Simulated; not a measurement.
# V_N (site 1) (+3) in a 126-atom cell of Si3N4 (P6_3/m), part 2 of 2

One charge state (+3) of a vacancy in Si3N4 (P6_3/m), run in a cell of 126 host atoms with 1 N taken out.

Plane-wave PAW DFT, PBEsol; relaxation and single points of a defect supercell at fixed charge in a uniform background.

So far: Set-up; Relaxation, PBEsol.

**3. Single point**

Level of this step: plane-wave PAW DFT, PBEsol; single point of a charged defect supercell on the structure relaxed with PBEsol; PAW set soft_1.

The relaxed structure is kept and the sampling changed to a 2×2×2 shifted mesh. This run also reports how far each state near the gap is spread, and the spin density at the nuclei.

The sampling is now a 2×2×2 shifted mesh.

Contents of qp3_M2.point/input.yaml:

```yaml
crystal:
  checkpoint: "../qp3_M2.relax.run"
  host: checkpoint
total_charge: 3
basis:
  ecutwfc: 420
  xc_grid: 2
hamiltonian:
  xc: pbesol
  pseudopotentials: { kind: paw, paw: { folder: soft_1 }, xc_functional: pbe }
kpoints:
  mp_grid: { grid: [2, 2, 2], shift: [0.5, 0.5, 0.5] }
magnetization:
  spin_polarized: true
  initial_magnetization: 2
  spin_locking: { lock_magnetization: hard }
scf:
  occupations: { method: fermi_dirac, width: 0.01 }
  max_iter: 80
output:
  forces: true
  eigenvalues: true
  charged_corrections:
    epsilon: [4.29, 4.29, 4.37]
    static_epsilon: [8.29, 8.29, 8.25]
    defect_position: [0.576408, 0.453208, 0.583333]
  eigenstates: { localisation: true }
  populations: true
  efg: {}
  band_densities: [{ bands: [v1, v1] }, { bands: [c1, c1] }]
  write_density: true
  write_potential: true
  volumetric_format: npy
checkpoint:
  read: "../qp3_M2.relax.run"
  write: "../qp3_M2.point.run"
  compress: false
  write_wavefunctions: false
  write_every: 100000
```

On the command line:

```bash
$ dft run input.yaml --threads 8 --pin off --max-ram 22609MiB --backend cpu --events-out ev --progress --plain --runs-dir out
```

Numbers of over 12 decimals in the logs are rounded to 6 here.

What it wrote:

```text
[...]
crystal.checkpoint: the structure is that of <dir>, a `relax` run, at its step 6: its result, under pbesol at a charge of 3 e; 125 atoms read, 0 with a starting moment; crystal.structure_sha256 for this input is
[...]
Crystal: 125 atoms, lattice volume = 1318.628 Å³
Basis set: ecut = 420 eV, 25805 PW (Γ), exchange–correlation on 180×180×120 points (8 copies of the dense FFT grid, shifted against one another)
Bands: 410, of which v1, the nominal top of the filled ones, is band 284 counted from 1 (283 counted from 0)
Symmetry: 1 space group operations
[...]
k-points: 4 of 8 (time reversal used)
[...]
Stability of the state it starts from, as read at its close in the collinear treatment: not read negative (Ritz values of 1 − χ₀K, real part plus size of imaginary part, from 0.95 to 1.1, by its mixing steps under no symmetry); [...]
Starting moments: Σ|m| = 2 μB on 125 of 125 sites; this step starts from the density that it was given
[...]
iter 1 solved again at ethr=1.15e-6 eV; its pass at ethr=3.10e-3 eV (dr2=6.53e-3 eV) is discarded
[...]
SCF iter  11: F=-60606.057679 eV  HF=-60606.057679 eV  |F-HF|=1.22e-9  |Δ(HF+E_count)|=   5.73e-9  Δρ=2.49e-7 (↑2.04e-7 ↓2.49e-7)  dr2=3.14e-9  dr2_m=1.27e-10  M=2.000 μB ∫|m|=2.158 μB  ethr=1.82e-12  ⟨swp⟩=7.0  Hψ=14957  notcnv=0
SCF 1 converged in 11 iterations: F = -60606.057679 eV  dr2 = 3.14e-9
[...]
SCF converged after 11 iterations
[...]
Magnetization: 2.0000 μB (285.0000 up, 283.0000 down)
Absolute magnetization: 2.1596 μB (∫|ρ↑−ρ↓|, with the PAW one-centre terms)
[...]
Per-site moments (μB) at R_I (Å): [(-0.000313689, 0.716717), (-0.000260799, 0.715692), (-0.000439675, 0.715948), [... 122 left out ...]
Free energy (F): -60606.057679 eV
[...]
Internal energy: -60606.053885 eV  (E = F + TS)
E sigma→0 (E₀):  -60606.055782 eV
Entropy (-TS):   -0.003794 eV (-0.030 meV/atom)
Fermi energy:    7.802669 (↑ 9.089782, ↓ 7.746511) eV
[...]
--- Forces (eV/Å), atoms counted from 1 ---
  atom   1  Si    -0.02488427    -0.01226754     0.00792357
  atom   2  Si     0.00525723    -0.05058533    -0.00127481
  [... 53 atoms left out ...]
  atom  56  Si     0.00448394    -0.05231428     0.01499234
  [... 2 atoms left out ...]
  atom  59  Si     0.00837029     0.02678252     0.01095547
  [... 2 atoms left out ...]
  atom  62  N     -0.00038362     0.03768123     0.00005640
  [... 3 atoms left out ...]
  atom  66  N     -0.00457459    -0.01294878     0.00142129
  [... 7 atoms left out ...]
  atom  74  N     -0.02196208     0.01446022    -0.00989854
  [... 6 atoms left out ...]
  atom  81  N     -0.00046604    -0.00639021    -0.00955951
  [... 18 atoms left out ...]
  atom 100  Si    -0.00105361     0.02613230    -0.00376932
  [... 6 atoms left out ...]
  atom 107  N      0.00112251    -0.01919533    -0.00052839
  [... 7 atoms left out ...]
  atom 115  N     -0.00915062     0.01410441     0.00620252
  [... 6 atoms left out ...]
  atom 122  N     -0.00398232    -0.00602291     0.01593625
  [... 3 atoms left out ...]
  max |Σ_I F_I| component: 8.39e-6 eV/Å
--- PAW observables at the nuclei: V_zz in 10²¹ V/m², potentials from the cell's mean, atoms counted from 1 ---
  [... 110 lines on atoms farther from the defect left out ...]
  atom  56  Si V_zz =    +7.013636   η = 0.0159   by run symmetry: allowed
            electrostatic potential = -1358.907621 V   contact ρ = 12822.487842 e/Å³   contact ρ_s (e/Å³): all electrons -0.013424, valence -0.013140
  [... 4 lines on atoms farther from the defect left out ...]
  atom  59  Si V_zz =    +3.927104   η = 0.3919   by run symmetry: allowed
[...]
atom  62  N  V_zz =    -5.076044   η = 0.3607   by run symmetry: allowed
[...]
atom  66  N  V_zz =    -4.288364   η = 0.2788   by run symmetry: allowed
[...]
atom  74  N  V_zz =    -4.349549   η = 0.2783   by run symmetry: allowed
[...]
atom  81  N  V_zz =    -4.688264   η = 0.2672   by run symmetry: allowed
[...]
atom 100  Si V_zz =    +3.924893   η = 0.3901   by run symmetry: allowed
[...]
atom 107  N  V_zz =    -4.286905   η = 0.2822   by run symmetry: allowed
[...]
atom 115  N  V_zz =    -4.357014   η = 0.2786   by run symmetry: allowed
[...]
atom 122  N  V_zz =    -4.683436   η = 0.2690   by run symmetry: allowed
[...]
F Makov-Payne    = n/a  (the rows are of the electrons' constant alone; dft place-levels tells what screens the charge)
[...]
--- Band table (eV; the first three rows and the last of 8) ---
[...]
[... further k-points left out ...]
--- Löwdin populations: 125 sites ---
  site symbol       q [e]    m [muB]
     0     Si      2.6297    -0.0029
     1     Si      2.6269    -0.0022
  [... 53 atoms left out ...]
    55     Si      2.8219    -0.0005
  [... 2 atoms left out ...]
    58     Si      2.9012     0.0006
  [... 2 atoms left out ...]
    61      N      5.8753     0.0199
  [... 3 atoms left out ...]
    65      N      5.8680     0.0148
  [... 7 atoms left out ...]
    73      N      5.8594     0.0122
  [... 6 atoms left out ...]
    80      N      5.8628     0.0157
  [... 18 atoms left out ...]
    99     Si      2.9011     0.0005
  [... 6 atoms left out ...]
   106      N      5.8677     0.0152
  [... 7 atoms left out ...]
   114      N      5.8593     0.0122
  [... 6 atoms left out ...]
   121      N      5.8628     0.0159
  [... 3 atoms left out ...]
  spilling = 0.013954 (of n_electrons = 568.000000)
--- Band densities, each state counted as filled ---
  window                                       electrons  max residual (eV)  cut levels
  bands: [v1, v1]                    1.000000 + 1.000000             4.5e-5           0
  bands: [c1, c1]                    1.000000 + 1.000000             4.6e-5           0
```

Wall time 6 min (8 threads of Arm Neoverse V2, shared host); peak memory 16 GiB.

Under PBEsol at a 2×2×2 shifted mesh the largest force component on this structure is 0.05 eV/Å.

States next to the filling edge at the first k-point, on the run's own zero (eigenstates.tsv). The participation number counts the atoms that a state is spread over, of 125; bands count from 0.

```csv
spin,band,energy (eV),occupation,participation,largest share on,share
down,277,7.461,1.00,25.6,N103,0.11
down,278,7.492,1.00,49.3,N24,0.07
down,279,7.528,1.00,24.6,N19,0.08
down,280,7.581,1.00,62.4,N64,0.04
down,281,7.638,1.00,35.6,N103,0.07
down,282,7.726,0.88,29.1,N105,0.06
down,283,7.767,0.12,69.9,N104,0.03
down,284,7.825,0.00,48.3,N64,0.05
down,285,10.358,0.00,6.9,Si100,0.25
down,286,10.532,0.00,7.3,Si56,0.31
down,287,12.292,0.00,23.9,Si56,0.12
up,279,7.445,1.00,55.1,N24,0.06
up,280,7.506,1.00,65.8,N64,0.03
up,281,7.564,1.00,32.3,N103,0.08
up,282,7.617,1.00,30.8,N19,0.06
up,283,7.692,1.00,70.8,N104,0.03
up,284,7.732,1.00,58.0,N64,0.04
up,285,10.348,0.00,6.9,Si100,0.25
up,286,10.523,0.00,7.3,Si56,0.31
up,287,12.283,0.00,23.8,Si56,0.12
up,288,12.658,0.00,105.8,Si46,0.02
up,289,12.699,0.00,110.0,Si52,0.02
```

Valence electrons by atom (Löwdin), nearest atoms first, with the excess over far atoms of the same element, which can also hold differences between inequivalent host sites (the log counts sites from 0):

```csv
atom,distance from the centre (Å),electrons,excess
Si59,1.73,2.901,0.273
Si100,1.73,2.901,0.273
Si56,1.78,2.822,0.193
N62,2.75,5.875,-0.004
N74,2.77,5.859,-0.020
N115,2.77,5.859,-0.020
N81,2.78,5.863,-0.016
N122,2.78,5.863,-0.016
```

The largest moments in the atoms' spheres: N104 0.05, N21 0.05, N22 0.04, N64 0.04, N23 0.04, N105 0.04 μB.

Isotropic hyperfine couplings from the contact spin densities (Fermi contact term with core polarisation, no dipolar part), the largest:

```csv
atom,isotope,distance from the centre (Å),contact spin density (e/Å³),A (MHz)
Si86,29Si,5.80,-0.0427,2.8
Si3,29Si,5.80,-0.0422,2.8
Si6,29Si,6.49,-0.0421,2.8
Si18,29Si,8.10,-0.0418,2.8
Si98,29Si,6.74,-0.0415,2.7
Si48,29Si,5.02,-0.0413,2.7
Si94,29Si,6.66,-0.0411,2.7
Si15,29Si,6.73,-0.0410,2.7
Si60,29Si,6.98,-0.0408,2.7
Si11,29Si,6.66,-0.0407,2.7
```

Spin density in the ab plane at fractional z = 0.583, through the centre, with atoms of Si and N within 0.45 Å of it.

Values in units of 1e-2 e/Å³, 13 rows by 16 columns, each cell a mean:
```
0.0 0.0 0.0 0.0 0.0 0.0 0.0 0.0 0.0 0.0 0.5 0.0 0.0 0.0 0.0 0.0
0.0 0.0 0.0 0.1 0.2 0.0 0.0 0.0 0.0 0.0 0.0 0.0 0.0 0.0 0.3 0.1
0.0 0.0 0.1 1.5 1.5 0.1 0.0 0.0 0.3 0.7 0.1 0.0 0.0 0.3 1.2 0.1
0.2 0.0 0.0 0.5 0.5 0.0 0.0 0.3 0.9 0.4 0.0 0.0 0.0 0.6 0.3 0.0
0.8 0.0 0.0 0.0 0.0 0.0 0.0 0.0 0.0 0.0 0.0 0.0 0.0 0.0 0.0 0.5
0.0 0.0 0.0 0.0 0.1 0.0 0.0 0.0 0.0 0.0 0.0 0.0 0.0 0.0 0.0 0.0
0.0 0.0 0.0 1.1 0.6 0.0 0.0 0.0 0.0 0.1 0.0 0.0 0.0 0.0 0.4 0.3
0.0 0.0 0.5 1.3 0.0 0.0 0.0 0.0 0.1 0.0 0.0 0.0 0.1 1.9 1.7 0.3
0.0 0.0 0.1 0.0 0.1 0.5 0.0 0.0 0.0 0.0 0.0 0.0 0.1 0.2 0.0 0.0
0.0 0.0 0.0 0.0 0.0 0.0 0.0 0.0 0.0 0.0 0.0 0.0 0.0 0.0 0.0 0.0
0.0 0.0 0.0 0.0 0.1 0.0 0.0 0.0 0.4 1.2 0.1 0.0 0.0 0.0 0.8 0.2
0.0 0.0 0.5 1.3 0.8 0.0 0.0 0.1 1.7 0.5 0.0 0.0 0.0 0.3 2.5 1.0
0.0 0.0 0.4 0.2 0.0 0.0 0.0 0.1 0.3 0.0 0.7 0.3 0.0 0.0 0.3 0.1
```
Columns run along a (13.2 Å), rows up along b (13.2 Å). Atoms in or near the plane, at fractional coordinates: Si at (0.02, 0.81), Si at (0.35, 0.48), Si at (0.69, 0.14), Si at (0.19, 0.21), Si at (0.53, 0.88), Si at (0.86, 0.55), Si at (0.12, 0.65), Si at (0.45, 0.31), Si at (0.79, 0.98), N at (0.00, 0.67), N at (0.34, 0.34), N at (0.67, 0.00), N at (0.21, 0.46), N at (0.55, 0.12) and more.

Valence density in the ab plane at fractional z = 0.583, through the centre, with atoms of Si and N within 0.45 Å of it. It is the smooth field of the valence electrons, not physical close to the nuclei.

Values in e/Å³, 13 rows by 16 columns, each cell a mean:
```
0.0 0.1 0.1 0.1 0.1 0.1 0.1 0.1 0.2 0.8 1.9 0.8 0.2 0.2 0.1 0.0
0.2 0.2 0.1 0.1 0.5 0.2 0.1 0.2 0.2 0.4 0.2 0.1 0.2 0.2 0.4 0.3
0.2 0.2 0.2 1.9 2.3 0.3 0.1 0.3 1.6 1.5 0.2 0.1 0.2 1.5 2.7 0.7
1.6 0.5 0.5 1.3 0.5 0.0 0.0 0.5 2.2 0.9 0.1 0.1 0.2 0.9 0.7 0.7
2.1 0.4 0.2 0.2 0.0 0.0 0.0 0.2 0.2 0.1 0.1 0.1 0.1 0.1 0.3 2.1
0.2 0.2 0.2 0.1 0.2 0.1 0.2 0.1 0.1 0.1 0.1 0.1 0.2 0.2 0.4 0.5
0.1 0.1 0.4 2.0 1.3 0.3 0.2 0.1 0.1 0.2 0.2 0.1 0.2 0.5 1.2 0.4
0.1 0.1 0.9 1.9 0.6 0.8 0.6 0.2 0.2 0.1 0.0 0.0 0.2 1.9 2.4 0.3
0.1 0.1 0.1 0.2 0.9 3.0 1.2 0.2 0.2 0.1 0.0 0.0 0.1 0.5 0.3 0.1
0.1 0.1 0.2 0.3 0.8 0.7 0.3 0.2 0.1 0.1 0.1 0.1 0.1 0.1 0.1 0.1
0.2 0.2 0.3 0.5 0.4 0.1 0.1 0.1 0.7 1.1 0.4 0.2 0.2 0.1 0.7 0.9
0.1 0.1 0.8 2.8 1.1 0.1 0.1 0.4 2.5 1.7 0.4 0.4 0.2 0.7 2.8 1.1
0.0 0.1 0.7 1.1 0.2 0.1 0.1 0.2 0.4 0.3 1.9 1.8 0.4 0.6 0.5 0.1
```
Columns run along a (13.2 Å), rows up along b (13.2 Å). Atoms in or near the plane, at fractional coordinates: Si at (0.02, 0.81), Si at (0.35, 0.48), Si at (0.69, 0.14), Si at (0.19, 0.21), Si at (0.53, 0.88), Si at (0.86, 0.55), Si at (0.12, 0.65), Si at (0.45, 0.31), Si at (0.79, 0.98), N at (0.00, 0.67), N at (0.34, 0.34), N at (0.67, 0.00), N at (0.21, 0.46), N at (0.55, 0.12) and more.

Electrostatic potential energy in the ab plane at fractional z = 0.583, through the centre, with atoms of Si and N within 0.45 Å of it. With pseudopotentials it is smooth inside the atoms' cores, unlike the true potential.

Ten even steps from '0' (-37 eV) to '9' (13 eV), each cell a mean:
```
9999999999999999999877620252462489999
9999999999999999986322577863236899999
8667899999998999852542689987789999999
3224899986578999732336899999999976686
5526899720179999865534799999988400352
2368998301699999996101799999986103642
4478755668999999995126999999998788876
0154332589999999998889999999999999861
2542633799999999999999999999999987730
8742358999999999999999999999997422467
9877889999998766889999998899873452489
9999999866773223789999998999851334799
9999986101524624899999999999875543599
9999883025622358999999999999998200499
9999998888865458765789999999997225899
9999999999830035221489999999999888999
9999999877511442542689999999999999999
9999985323678742247899999999999999999
8999843633799877789999999866789999999
9998622337999999999875785222589998668
9998765434899999987300442633799961028
9999984002899999985114632347899720279
9999984237999999998789875458865567899
9999998889999999999999840026332279999
```
Columns run along a (13.2 Å; values clipped at the 3rd and 97th percentile), rows up along b (13.2 Å). Atoms in or near the plane, at fractional coordinates: Si at (0.02, 0.81), Si at (0.35, 0.48), Si at (0.69, 0.14), Si at (0.19, 0.21), Si at (0.53, 0.88), Si at (0.86, 0.55), Si at (0.12, 0.65), Si at (0.45, 0.31), Si at (0.79, 0.98), N at (0.00, 0.67), N at (0.34, 0.34), N at (0.67, 0.00), N at (0.21, 0.46), N at (0.55, 0.12) and more.

From the caveats of place-levels on the PBEsol run of this state at a 2×2×2 shifted mesh, each cut to its opening words:

- charge +3 (2 μB): it parts from the run at its places by a charge that spreads by about 2.8 Å along one vector (1.5 Å or more is wide), by its potential at epsilon [4.29, 4.29, [...]
- charge +3 (2 μB): its alignment with the host at atomic sites is doubtful: the mean over the far sites moves by +0.1556 eV from their farther parts to their nearer, more than [...]
- charge +3 (2 μB): its moments are held at its close (magnetization.spin_locking), by a field of 0.047 eV a Bohr magneton, and its energy and levels are of the state that this [...]

**4. Outcome**

```
charge                                                                 : +3
total moment                                                           : 2.00 μB, locked in the input
energy over the lowest state of this charge, uncorrected               : 0.06 eV
energy gained in the first finished relaxation of this state as set up : 4.95 eV, from the randomly displaced start
largest displacement from the ideal sites                              : 0.06 Å
atoms nearest to the centre                                            : Si 1.73, Si 1.73, Si 1.78, N 2.75, N 2.77, N 2.77, N 2.78, N 2.78, N 2.83 Å
states at the filling edge                                             : filled in part
largest moment in an atom's sphere                                     : 0.05 μB on N104; 3 others come within a tenth of that
```

**Reading.** At charge +3 the cell relaxes by 4.95 eV from its start (a figure that depends in part on that start) in its first finished relaxation; after the last one (PBEsol) atoms stand up to 0.06 Å from the ideal sites. place-levels (PBEsol) holds charge +3 at 0 μB (lowest) and 2 μB (0.05 eV over the lowest), and puts (+3/+2) at 0.00 eV (with band filling) above the valence top, with a gap of 4.19 eV. Another run of this charge, with another spin or start, lies 0.06 eV lower under PBEsol at a 2×2×2 shifted mesh, a margin that sampling or further relaxation can turn. The energy fell by 4.953 eV from the randomly displaced start; against the sites as typed, N74 ends farthest off, by 0.06 Å, once the mean shift is taken out. Under PBEsol at a 2×2×2 shifted mesh, some levels at the filling edge are filled in part, under a smearing of 0.01 eV. Under PBEsol the spin or a carrier reads as spread out; as far as it is, those hyperfine couplings shrink as the cell grows and aren't those of a centre alone. What this leaves open: the images are only 8.7 Å apart; PBEsol makes the gap too small and tends to spread out bound carriers.

[Logs are printed without paths, hosts, clocks, repeated set-up lines and the standing remarks that a program may print on its own settings, such as how far it seeks lower states.]

[Hosts, paths, dates, database ids (printed as entryN), source tags and the programs' standing remarks are cut or masked in the printed files.]

[A defect's name tells the site on which it was built; relaxed atoms can leave that site.]

[For some hosts the program warned that the k-mesh of the response run may be too coarse for force constants and the static dielectric constant; such warnings are not shown here.]
